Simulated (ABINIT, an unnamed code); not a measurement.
## A GW run on Ba2SrWO6 (R-3) in ABINIT, with inputs changed

A base run on Ba2SrWO6 (R-3), then changed inputs.

Method: PBEsol and many-body steps on it, plane waves, in ABINIT 10.8.3.

## Step 1: Set-up

Symmetry: R-3, No. 148, trigonal system. Conventional cell: a = 6.218 Å, b = 6.218 Å, c = 14.905 Å, α = 90.00°, β = 90.00°, γ = 120.00°. Nearest to Ba lie 12 O at 2.75 to 3.50 Å. Nearest to Sr lie 6 O at 2.46 Å. Nearest to W lie 6 O at 1.97 Å. Nearest to O lie 1 W at 1.97 Å and 1 Sr at 2.46 Å and 4 Ba at 2.75 to 3.50 Å. Farther neighbours and most contacts between anions are not listed.

The cell and positions are those that the Materials Project relaxed with its own functionals (PBE, PBE+U or r2SCAN), kept fixed. Spin-orbit coupling is left out unless a step names it.

## Step 2: Screening, 2×2×2 mesh, 197 bands, screening to 141.5 eV

This step: ABINIT 10.8.3; RPA screening on PBEsol, plane waves, norm-conserving pseudopotentials.

The RPA dielectric matrix is built and inverted for each q.

run.abi reads:

```
acell 3*1.0 Angstrom
rprim 
  3.108866162398 1.794904715713 4.968253647208
  -3.108866162398 1.794904715713 4.968253647208
  0.000000000000 -3.589809431492 4.968253647184
ntypat 4
znucl 56 38 74 8
natom 10
typat 1 1 2 3 4 4 4 4 4 4
xred 
  0.746828000000 0.746828000000 0.746828000000
  0.253172000000 0.253172000000 0.253172000000
  0.000000000000 0.000000000000 0.000000000000
  0.500000000000 0.500000000000 0.500000000000
  0.782256000000 0.285898000000 0.660721000000
  0.714102000000 0.339279000000 0.217744000000
  0.285898000000 0.660721000000 0.782256000000
  0.660721000000 0.782256000000 0.285898000000
  0.339279000000 0.217744000000 0.714102000000
  0.217744000000 0.714102000000 0.339279000000
pp_dirpath "pseudos"
pseudos "Ba.upf, Sr.upf, W.upf, O.upf"
ecut 36
ngkpt 2 2 2
nshiftk 1
shiftk 0 0 0
kptopt 1
chksymbreak 0
istwfk *1
occopt 1
irdwfk 1
optdriver 3
nband 197
ecuteps 5.2
inclvkb 2
awtr 1
symchi 1
indata_prefix "in"
outdata_prefix "out"
tmpdata_prefix "tmp"
```

Run with:

```console
OMP_NUM_THREADS=1 mpirun -n 8 abinit run.abi > log
```

What it wrote:

```text
.Version 10.8.3 of ABINIT. v10.8.2 released Aug 2026.

 Symmetries : space group R-3 (#148); Bravais hR (rhombohedral)
[... echo of the input left out ...]
== DATASET  1 ==================================================================
-   mpi_nproc: 8, omp_nthreads: 1 (-1 if OMP is not activated)

--- !DatasetInfo
iteration_state: {dtset: 1, }
dimensions: {natom: 10, nkpt: 4, mband: 197, nsppol: 1, nspinor: 1, nspden: 1, mpw: 11612, }
cutoff_energies: {ecut:  36.0, pawecutdg:  -1.0, }
electrons: {nelect:   8.00000000E+01, charge:   0.00000000E+00, occopt:   1.00000000E+00, tsmear:   1.00000000E-02, }

 SCREENING: Calculation of the susceptibility and dielectric matrices

 Based on a program developped by R.W. Godby, V. Olevano, G. Onida, and L. Reining.
 Incorporated in ABINIT by V. Olevano, G.-M. Rignanese, and M. Torrent.
.Using double precision arithmetic ; gwpc =  8

[... cell and pseudopotentials left out ...]
--------------------------------------------------------------------------------

 ==== K-mesh for the wavefunctions ====
 Number of points in the irreducible wedge :     4
[... list of points left out ...]
 Together with  6 symmetry operations and time-reversal symmetry
 yields     8 points in the full Brillouin Zone.

 ==== Q-mesh for the screening function ====
 Number of points in the irreducible wedge :     4
[... list of points left out ...]
 Together with  6 symmetry operations and time-reversal symmetry
 yields     8 points in the full Brillouin Zone.

 setmesh: FFT mesh size selected  =    45x   45x   45
          total number of points  =        91125

 vcoul_init : cutoff-mode = AUXILIARY_FUNCTION
 q-points for optical limit:   1
     1)      0.000010    0.000020    0.000030

- screening: taking advantage of time-reversal symmetry
- Maximum band index for partially occupied states nbvw = 40
- Remaining bands to be divided among processors   nbcw = 157
- Number of bands treated by each node ~19

 Number of electrons calculated from density =   80.0000; Expected =   80.0000
 average of density, n =  0.071268
 r_s =    1.4963
 omega_plasma =   25.7515 [eV]

 calculating chi0 at frequencies [eV] :
  1    0.000000E+00    0.000000E+00
  2    0.000000E+00    2.575153E+01

--------------------------------------------------------------------------------
  q-point number  1        q = ( 0.000000, 0.000000, 0.000000) [r.l.u.]
--------------------------------------------------------------------------------
[... chi0 elements left out ...]
 For q-point:  0.000010 0.000020 0.000030
  dielectric constant =   4.5312
  dielectric constant without local fields =   5.4029

  Average fulfillment of the sum rule on Im[epsilon] for q-point    1 :     62.99  [%]
[... wings left out ...]
  q-point number  2        q = ( 0.500000, 0.000000, 0.000000) [r.l.u.]
--------------------------------------------------------------------------------
[... chi0 elements left out ...]
  Average fulfillment of the sum rule on Im[epsilon] for q-point    2 :     68.92  [%]

 [... 2 further q-points ...]
```

Run time: 37 s. Hardware: 8 MPI ranks of AMD EPYC 9R45, shared host; peak memory 5.4 GiB.

Numbers from this step:

```yaml
eps_infinity_with_local_fields_on_this_mesh_along_the_program_s_q_direction: 4.531
the_same_without_local_fields: 5.403
plasma_frequency: 25.75 eV
plane_waves_in_the_screening_matrix: 621
```

Local fields lower ε∞ by 16 %. On a Γ-centred mesh this coarse the value itself is usually too large, while a short band sum pulls it down.

## Step 3: Base

The self-energy is evaluated for the states that the input lists, and the levels follow from it, in one-shot runs by the linearised quasiparticle equation.

This step: G0W0 on PBEsol, plane waves, norm-conserving pseudopotentials.

run.abi: that of step 2 with these lines changed.

```diff
@@ -31,8 +31,17 @@
 irdwfk 1
-optdriver 3
+optdriver 4
 nband 197
+gwcalctyp 0
+ecutsigx 36
+symsigma 1
+nkptgw 2
+kptgw 
+  0.5000000000 0.5000000000 0.0000000000
+  0.0000000000 0.0000000000 0.0000000000
+bdgw 
+  39 42
+  38 43
 ecuteps 5.2
-inclvkb 2
-awtr 1
-symchi 1
+irdscr 1
+ppmodel 1
 indata_prefix "in"
```

What it wrote:

```text
.Version 10.8.3 of ABINIT. v10.8.2 released Aug 2026.

 Symmetries : space group R-3 (#148); Bravais hR (rhombohedral)
[... echo of the input left out ...]
== DATASET  1 ==================================================================
-   mpi_nproc: 8, omp_nthreads: 1 (-1 if OMP is not activated)

--- !DatasetInfo
iteration_state: {dtset: 1, }
dimensions: {natom: 10, nkpt: 4, mband: 197, nsppol: 1, nspinor: 1, nspden: 1, mpw: 11612, }
cutoff_energies: {ecut:  36.0, pawecutdg:  -1.0, }
electrons: {nelect:   8.00000000E+01, charge:   0.00000000E+00, occopt:   1.00000000E+00, tsmear:   1.00000000E-02, }

 SIGMA: Calculation of the GW corrections

 Based on a program developped by R.W. Godby, V. Olevano, G. Onida, and L. Reining.
 Incorporated in ABINIT by V. Olevano, G.-M. Rignanese, and M. Torrent.
.Using double precision arithmetic ; gwpc =  8

[... cell and pseudopotentials left out ...]
--------------------------------------------------------------------------------

 ==== K-mesh for the wavefunctions ====
 Number of points in the irreducible wedge :     4
[... list of points left out ...]
 Together with  6 symmetry operations and time-reversal symmetry
 yields     8 points in the full Brillouin Zone.

 ==== Q-mesh for screening function ====
 Number of points in the irreducible wedge :     4
[... list of points left out ...]
 Together with  6 symmetry operations and time-reversal symmetry
 yields     8 points in the full Brillouin Zone.

 vcoul_init : cutoff-mode = AUXILIARY_FUNCTION
 q-points for optical limit:   1
     1)      0.000010    0.000020    0.000030
 setmesh: FFT mesh size selected  =    64x   64x   64
          total number of points  =       262144

 Number of electrons calculated from density =   80.0000; Expected =   80.0000
 average of density, n =  0.071268
 r_s =    1.4963
 omega_plasma =   25.7515 [eV]

 === KS Band Gaps ===
  >>>> For spin  1
   Minimum direct gap =   2.8401 [eV], located at k-point      :   0.5000  0.5000  0.0000
   Fundamental gap    =   2.8401 [eV], Top of valence bands at :   0.5000  0.5000  0.0000
                                       Bottom of conduction at :   0.5000  0.5000  0.0000
 SIGMA fundamental parameters:
 PLASMON POLE MODEL  1
 number of plane-waves for SigmaX                11581
 number of plane-waves for SigmaC and W            621
 number of plane-waves for wavefunctions         11581
 number of bands                                   197
 number of independent spin polarizations            1
 number of spinorial components                      1
 number of k-points in IBZ                           4
 number of q-points in IBZ                           4
 number of symmetry operations                       6
 number of k-points in BZ                            8
 number of q-points in BZ                            8
 number of frequencies for dSigma/dE                 9
 frequency step for dSigma/dE [eV]                0.25
 number of omega for Sigma on real axis              0
 max omega for Sigma on real axis  [eV]           0.00
 zcut for avoiding poles [eV]                     0.10

 EPSILON^-1 parameters (SCR file):
 dimension of the eps^-1 matrix on file            621
 dimension of the eps^-1 matrix used               621
 number of plane-waves for wavefunctions         11581
 number of bands                                   197
 number of q-points in IBZ                           4
 number of frequencies                               2
 number of real frequencies                          1
 number of imag frequencies                          1

 matrix elements of self-energy operator (all in [eV])

 Perturbative Calculation

--- !SelfEnergy_ee
iteration_state: {dtset: 1, }
kpoint     : [   0.500,    0.500,    0.000, ]
spin       : 1
KS_gap     :    2.840
QP_gap     :    4.500
Delta_QP_KS:    1.660
data: !SigmaeeData |
     Band     E0 <VxcDFT>   SigX SigC(E0)      Z dSigC/dE  Sig(E)    E-E0       E
       39   4.911 -19.480 -24.188   4.665   0.778  -0.286 -19.513  -0.033   4.878
       40   5.291 -19.062 -23.685   4.670   0.770  -0.299 -19.026   0.036   5.327
       41   8.131 -15.245  -9.765  -3.414   0.821  -0.218 -13.549   1.696   9.827
       42   9.023 -17.856 -12.278  -3.158   0.802  -0.247 -15.915   1.941  10.964

--- !SelfEnergy_ee
iteration_state: {dtset: 1, }
kpoint     : [   0.000,    0.000,    0.000, ]
spin       : 1
KS_gap     :    3.329
QP_gap     :    5.037
Delta_QP_KS:    1.709
data: !SigmaeeData |
     Band     E0 <VxcDFT>   SigX SigC(E0)      Z dSigC/dE  Sig(E)    E-E0       E
       38   5.089 -18.559 -23.170   4.607   0.771  -0.298 -18.562  -0.003   5.086
       39   5.089 -18.559 -23.170   4.607   0.771  -0.298 -18.562  -0.003   5.086
       40   5.121 -18.869 -23.578   4.731   0.769  -0.301 -18.852   0.017   5.138
       41   8.449 -16.074 -10.878  -3.074   0.813  -0.229 -14.348   1.726  10.175
       42   8.495 -16.216 -10.905  -3.142   0.814  -0.229 -14.451   1.765  10.260
       43   8.495 -16.216 -10.905  -3.142   0.814  -0.229 -14.451   1.765  10.260

== END DATASET(S) ==============================================================
================================================================================

 -outvars: echo values of variables after computation  --------
           etotal      0.0000000000E+00
            nband         197
             nkpt           4
          spgroup         148
 [... the other variables as echoed above ...]

 Calculation completed.
```

Run time: 18 s. Hardware: 8 MPI ranks; peak memory 3 GiB; 2.4 min of CPU time.

This step gave:

```yaml
g0w0_gap_on_the_points_computed: 4.5 eV
starting_gap_on_the_mesh: 2.840 eV
k_of_the_valence_top: 0.5, 0.5, 0
k_of_the_conduction_bottom: 0.5, 0.5, 0
z_at_the_valence_top: 0.77
z_at_the_conduction_bottom: 0.821
least_direct_g0w0_gap_on_the_computed_points: 4.5 eV
```

The gap on the mesh goes from 2.84 eV to 4.50 eV, a correction of +1.66 eV.

## Step 4: No symmetry in the self-energy

run.abi: that of step 3 with these lines changed.

```diff
@@ -35,3 +35,3 @@
 ecutsigx 36
-symsigma 1
+symsigma 0
 nkptgw 2
```

What it wrote:

```text
.Version 10.8.3 of ABINIT. v10.8.2 released Aug 2026.

 Symmetries : space group R-3 (#148); Bravais hR (rhombohedral)
[... echo of the input left out ...]
== DATASET  1 ==================================================================
-   mpi_nproc: 8, omp_nthreads: 1 (-1 if OMP is not activated)

--- !DatasetInfo
iteration_state: {dtset: 1, }
dimensions: {natom: 10, nkpt: 4, mband: 197, nsppol: 1, nspinor: 1, nspden: 1, mpw: 11612, }
cutoff_energies: {ecut:  36.0, pawecutdg:  -1.0, }
electrons: {nelect:   8.00000000E+01, charge:   0.00000000E+00, occopt:   1.00000000E+00, tsmear:   1.00000000E-02, }

 SIGMA: Calculation of the GW corrections

 Based on a program developped by R.W. Godby, V. Olevano, G. Onida, and L. Reining.
 Incorporated in ABINIT by V. Olevano, G.-M. Rignanese, and M. Torrent.
.Using double precision arithmetic ; gwpc =  8

[... cell and pseudopotentials left out ...]
--------------------------------------------------------------------------------

 ==== K-mesh for the wavefunctions ====
 Number of points in the irreducible wedge :     4
[... list of points left out ...]
 Together with  6 symmetry operations and time-reversal symmetry
 yields     8 points in the full Brillouin Zone.

 ==== Q-mesh for screening function ====
 Number of points in the irreducible wedge :     4
[... list of points left out ...]
 Together with  6 symmetry operations and time-reversal symmetry
 yields     8 points in the full Brillouin Zone.

 vcoul_init : cutoff-mode = AUXILIARY_FUNCTION
 q-points for optical limit:   1
     1)      0.000010    0.000020    0.000030
 setmesh: FFT mesh size selected  =    64x   64x   64
          total number of points  =       262144

 Number of electrons calculated from density =   80.0000; Expected =   80.0000
[...]
number of omega for Sigma on real axis              0
 max omega for Sigma on real axis  [eV]           0.00
 zcut for avoiding poles [eV]                     0.10

 EPSILON^-1 parameters (SCR file):
 dimension of the eps^-1 matrix on file            621
 dimension of the eps^-1 matrix used               621
 number of plane-waves for wavefunctions         11581
 number of bands                                   197
 number of q-points in IBZ                           4
 number of frequencies                               2
 number of real frequencies                          1
 number of imag frequencies                          1

 matrix elements of self-energy operator (all in [eV])

 Perturbative Calculation

--- !SelfEnergy_ee
iteration_state: {dtset: 1, }
kpoint     : [   0.500,    0.500,    0.000, ]
spin       : 1
KS_gap     :    2.840
QP_gap     :    4.500
Delta_QP_KS:    1.660
data: !SigmaeeData |
     Band     E0 <VxcDFT>   SigX SigC(E0)      Z dSigC/dE  Sig(E)    E-E0       E
       39   4.911 -19.480 -24.188   4.665   0.778  -0.286 -19.513  -0.033   4.878
       40   5.291 -19.062 -23.685   4.670   0.770  -0.299 -19.026   0.036   5.327
       41   8.131 -15.245  -9.765  -3.414   0.821  -0.218 -13.549   1.696   9.827
[...]
--- !SelfEnergy_ee
iteration_state: {dtset: 1, }
kpoint     : [   0.000,    0.000,    0.000, ]
spin       : 1
KS_gap     :    3.329
QP_gap     :    5.037
Delta_QP_KS:    1.709
data: !SigmaeeData |
     Band     E0 <VxcDFT>   SigX SigC(E0)      Z dSigC/dE  Sig(E)    E-E0       E
[...]
42   8.495 -16.216 -10.905  -3.141   0.814  -0.229 -14.451   1.765  10.260
       43   8.495 -16.216 -10.905  -3.142   0.814  -0.229 -14.451   1.765  10.259

== END DATASET(S) ==============================================================
================================================================================

 -outvars: echo values of variables after computation  --------
           etotal      0.0000000000E+00
            nband         197
             nkpt           4
          spgroup         148
 [... the other variables as echoed above ...]

 Calculation completed.
```

Run time: 25 s. Hardware: 8 MPI ranks; peak memory 3 GiB; 3.2 min of CPU time.

Numbers from this step:

```yaml
g0w0_gap_on_the_points_computed: 4.5 eV
starting_gap_on_the_mesh: 2.840 eV
k_of_the_valence_top: 0.5, 0.5, 0
k_of_the_conduction_bottom: 0.5, 0.5, 0
z_at_the_valence_top: 0.77
z_at_the_conduction_bottom: 0.821
least_direct_g0w0_gap_on_the_computed_points: 4.5 eV
```

Against G0W0 in ABINIT (2×2×2 mesh, 197 bands, screening to 141.5 eV, Godby-Needs plasmon pole), the gap moves by +0.000 eV.

(Continued in part 2 of 2.)

[Paths, hosts, dates, memory and timing lines, banners, echoed tables and standing remarks are left out of the program output.]

[Logs are printed without paths, hosts, clocks, repeated set-up lines and the standing remarks that a program may print on its own settings, such as how far it seeks lower states.]

[Runs of the session that timed out or met a known fault of the program may be left out.]

[Hosts, paths, dates, database ids (printed as entryN), source tags and the programs' standing remarks are cut or masked in the printed files.]

[G0W0 gaps are taken among the corrected bands and points alone; a level outside them can change the order at an edge.]

[Where the unnamed code stands beside ABINIT at settings called matched, ABINIT's density can come from a denser mesh and the files from another edition; pairs whose starting gaps differed by over 0.03 eV were left out, so agreement reads better than it is.]
